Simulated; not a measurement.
# SnS (puckered monolayer (GeS type)): band gap by G0W0 on HSE06

Wanted: the fundamental gap of SnS (puckered monolayer (GeS type)) with a many-body correction, and what it costs.

Main program and level: unnamed code; HSE06, then G0W0 on it, plane waves, PAW.

**The experiments to reproduce.**

- Gap 1.95 eV: optical gap from PL peak centre (broad emission); micro-photoluminescence, 543 nm excitation; monolayer (ensemble of liquid phase exfoliated monolayers drop cast on SiO2) on SiO2 (“Anisotropic Third Harmonic Generation in Two-Dimensional Tin Sulfide”, 2024, arxiv:2405.17281).

This is a report of a sequence of runs, with most program output left out.

In doubt: masses and optical values from hybrid runs of this build are listed as unsure (step 3), which bears on the screening that GW takes from such a start.

**1. Set-up**

The cell holds 4 atoms: 2 Sn and 2 S. Cell: a = 4.320 Å, b = 4.069 Å, c = 28.900 Å, α = 90.0°, β = 90.0°, γ = 90.0°. Vacuum lies along c.

The structure was relaxed with PBE. The runs that relaxed it are not among those shown. The Coulomb interaction is cut off across the vacuum.

**2. The starting point: HSE06**

The screened hybrid is the usual rung above semilocal functionals: a quarter of exact exchange, cut off beyond a few ångström.

This step: DFT, HSE06, plane waves, PAW; PAW set soft_1.

File input.yaml:

```yaml
crystal:
  lattice:
    - [4.3204508104, 0.0, 0.0]
    - [0.0, 4.0691825587, 0.0]
    - [0.0, 0.0, 28.9]
  atoms:
    - { symbol: Sn, position: [0.0908277347, 0.0, 0.5493974955] }
    - { symbol: S, position: [0.5091722653, 0.5, 0.5394904104] }
    - { symbol: Sn, position: [0.5908277347, 0.5, 0.4506025045] }
    - { symbol: S, position: [0.0091722653, 0.0, 0.4605095896] }
  periodic: [true, true, false]
kpoints:
  mp_grid: { grid: [4, 6, 1] }
  band_path:
    path:
      - [0.0, 0.0, 0.0]
      - [0.5, 0.0, 0.0]
      - [0.5, 0.5, 0.0]
      - [0.0, 0.5, 0.0]
      - [0.4, 0.0, 0.0]
      - [0.0, 0.4, 0.0]
    npoints: 1
hamiltonian:
  xc: hse06
  pseudopotentials: { kind: paw, paw: { folder: soft_1 } }
scf:
  occupations: { method: fixed }
  n_extra_bands: 5
  convergence: { dr2_threshold: 1.0e-10 }
output:
  eigenvalues: true
  write_density: true
  write_potential: true
  elf: true
  volumetric_format: npy
```

Run with:

```console
$ dft run input.yaml --threads 3 --pin off --max-ram 92160MiB --backend cuda --events-out ev --progress --plain --runs-dir out --devices 1 --max-vram 13GiB
```

Run time: 32 s. Hardware: 1 × NVIDIA H100 80GB HBM3 (shared by 6 runs) with 3 threads of AMD EPYC 7R13 (Zen 3), shared host; peak memory 1.5 GiB; 27 s of CPU time.

Numbers from this step:

```
gap                             : 2.060 eV
valence top at                  : k = (0.400, 0.000, 0.000)
conduction bottom at            : k = (0.000, 0.400, 0.000)
least direct gap                : 2.200 eV
cell height                     : 28.90 Å
thickness between outer atoms   : 2.855 Å
ionisation potential (top face) : 5.024 eV
electron affinity (top face)    : 2.963 eV
exact-exchange fraction         : 0.25
```

The gap is indirect, with the least direct gap 0.14 eV higher.

Electrostatic potential energy in the ca plane at fractional y = 0.000, with atoms of Sn and S within 0.2 Å of it. With pseudopotentials it is smooth inside the atoms' cores, unlike the true potential.

Ten even steps from '0' (-34 eV) to '9' (0 eV), each cell a mean:
```
99999999999999999999600006861002689999999999
99999999999999999999852258987557899999999999
99999999999999999999988899999889999999999999
99999999999999999999999999999999999999999999
99999999999999999999999999999999999999999999
99999999999999999999999999999999999999999999
99999999999999999999999999988778899999999999
99999999999999999999999999874124799999999999
99999999999999999999974478840440589999999999
99999999999999999999710017723992389999999999
99999999999999999999500005722881389999999999
```
Columns run along c (16.0 Å, from fractional 0.18 to 0.73 of the cell; values clipped at the 3rd and 97th percentile), rows up along a (4.3 Å). Atoms in or near the plane, at fractional coordinates: Sn at (0.55, 0.09), S at (0.46, 0.01).

Valence density in the ca plane at fractional y = 0.000, with atoms of Sn and S within 0.2 Å of it. It is the smooth field of the valence electrons, not physical close to the nuclei.

Ten steps, logarithmic in the rise over the least value, from '0' (0 e/Å³) to '9' (10 e/Å³), each cell a mean:
```
00000000000000000002354454335664310000000000
00000000000000000001244443212332110000000000
00000000000000000000123321111111000000000000
00000000000000000000011110000000000000000000
00000000000000000000000000000000000000000000
00000000000000000000000000001110000000000000
00000000000000000000011110011221100000000000
00000000000000000000122221123443210000000000
00000000000000000001234432236886310000000000
00000000000000000002355554348998421000000000
00000000000000000002453354347997421000000000
```
Columns run along c (16.0 Å, from fractional 0.18 to 0.73 of the cell), rows up along a (4.3 Å). Atoms in or near the plane, at fractional coordinates: Sn at (0.55, 0.09), S at (0.46, 0.01).

**3. One-shot GW**

Now the one-shot GW correction: screening in the RPA, then the self-energy of the levels asked for. This step takes PAW set soft_1 files.

This step: G0W0 on HSE06, plane waves, PAW; PAW set soft_1.

input.yaml, the sections that differ from step 2:

```yaml
kpoints:
  mp_grid: { grid: [6, 6, 1] }
scf:
  occupations: { method: fixed }
gw:
  n_empty_bands: 618
  ecut_chi: 66.0
  qp_bands: [v2, c2]
  qp_kpoints: band_edges
  screening: { model: contour_deformation }
# crystal, hamiltonian: as in step 2
# output: removed
```

It took 3.7 min on 1 × NVIDIA H100 80GB HBM3 (shared by 6 runs) with 3 threads; peak memory 4.2 GiB; 4.9 min of CPU time.

Numbers from this step:

```
bands summed                                 : 638
plane waves in the screening matrix          : 591
q-points in the mesh                         : 36
G0W0 gap on the mesh                         : 2.997 eV
k of the valence top                         : 0.3333, 0, 0
k of the conduction bottom                   : 0, 0, 0
starting gap on the mesh                     : 2.457 eV
Z at the valence top                         : 0.7654
Z at the conduction bottom                   : 0.8033
least direct G0W0 gap on the computed points : 3.139 eV
```

The gap on the mesh goes from 2.46 eV to 3.00 eV, a correction of +0.54 eV. Between the two edge states, bare exchange in place of the xc potential would open the gap by 4.32 eV, and correlation takes back 3.78 eV. The start differs from the 2.06 eV found before because this mesh misses an edge.

Limits: finite bands, cutoff and mesh; coarse mesh for a sheet; no spin-orbit coupling. v1 is the top filled band, c1 the lowest empty one. The levels before and after the correction (eV, zero at the valence-band top of each column):

|  | conduction bottom | valence top |
| --- | --- | --- |
| HSE06 | 2.46 | 0.00 |
| G0W0 | 3.00 | 0.00 |

|  | level | occupation | energy (eV) |
| --- | --- | --- | --- |
| HSE06 | Γ v2 | 2 | -1.822 |
| HSE06 | Γ v1 | 2 | -0.111 |
| HSE06 | Γ c1 | 0 | 2.461 |
| HSE06 | Γ c2 | 0 | 4.187 |
| HSE06 | (0.333 0 0) v2 | 2 | -0.642 |
| HSE06 | (0.333 0 0) v1 | 2 | 0.000 |
| HSE06 | (0.333 0 0) c1 | 0 | 2.543 |
| HSE06 | (0.333 0 0) c2 | 0 | 3.374 |
| G0W0 | Γ v2 | 2 | -1.786 |
| G0W0 | Γ v1 | 2 | -0.142 |
| G0W0 | Γ c1 | 0 | 2.997 |
| G0W0 | Γ c2 | 0 | 4.725 |
| G0W0 | (0.333 0 0) v2 | 2 | -0.777 |
| G0W0 | (0.333 0 0) v1 | 2 | 0.000 |
| G0W0 | (0.333 0 0) c1 | 0 | 3.158 |
| G0W0 | (0.333 0 0) c2 | 0 | 3.970 |

The parts of the quasiparticle energy at the two band edges (eV; QP = start + Σx + Σc − Vxc):

| run | edge | start | Σx | Σc | Vxc | Z | QP |
| --- | --- | --- | --- | --- | --- | --- | --- |
| G0W0 | valence top | -5.17 | -16.65 | 1.03 | -15.41 | 0.77 | -5.38 |
| G0W0 | conduction bottom | -2.71 | -5.13 | -2.75 | -8.21 | 0.80 | -2.38 |

For a hybrid start, Vxc holds its share of exact exchange.

**4. Summary of results**

| Property | Result |
| --- | --- |
| HSE06 gap | 2.06 eV, indirect |
| G0W0 gap on the mesh | 3.00 eV, from k = (0.333, 0.000, 0.000) to k = Γ |
| GW settings | 6×6×1 mesh, 618 empty bands, screening to 66 eV, PAW set soft_1 files |
| known limits | not at the basis limit; coarse mesh for a sheet; no spin-orbit coupling |

The starting gap on the GW mesh lies 0.40 eV above that of the first step, which used other files or more points, so the gap over the zone is lower by roughly that much. The correction moves the gap on the mesh from 2.46 eV to 3.00 eV (+0.54 eV): the valence edge shifts by −0.21 eV and the conduction edge by +0.33 eV on the run's own scale; in a sheet such absolute shifts are far from their band limit. Z is 0.77 and 0.80 at the edges, as usual for well-defined quasiparticles. The GW step took 3.7 min, about 7.0 times the 32 s of the HSE06 step. Bands and cutoff are finite, so the gap is not at the basis limit. The miss can reach some tenths of an eV and take either sign; the mesh is an error of its own. The mesh in the plane is coarse for a sheet; gap and any exciton binding can still move on denser ones. The many-body steps are scalar-relativistic: spin-orbit coupling is not in them.

[Paths, hosts, dates, memory and timing lines, banners, echoed tables and standing remarks are left out of the program output.]

[Logs are printed without paths, hosts, clocks, repeated set-up lines and the standing remarks that a program may print on its own settings, such as how far it seeks lower states.]

[Runs of the session that timed out or met a known fault of the program may be left out.]

[Cells called generated may have been cut or substituted from an entry of the Crystallography Open Database or the Materials Project.]

[Hosts, paths, dates, database ids (printed as entryN), source tags and the programs' standing remarks are cut or masked in the printed files.]
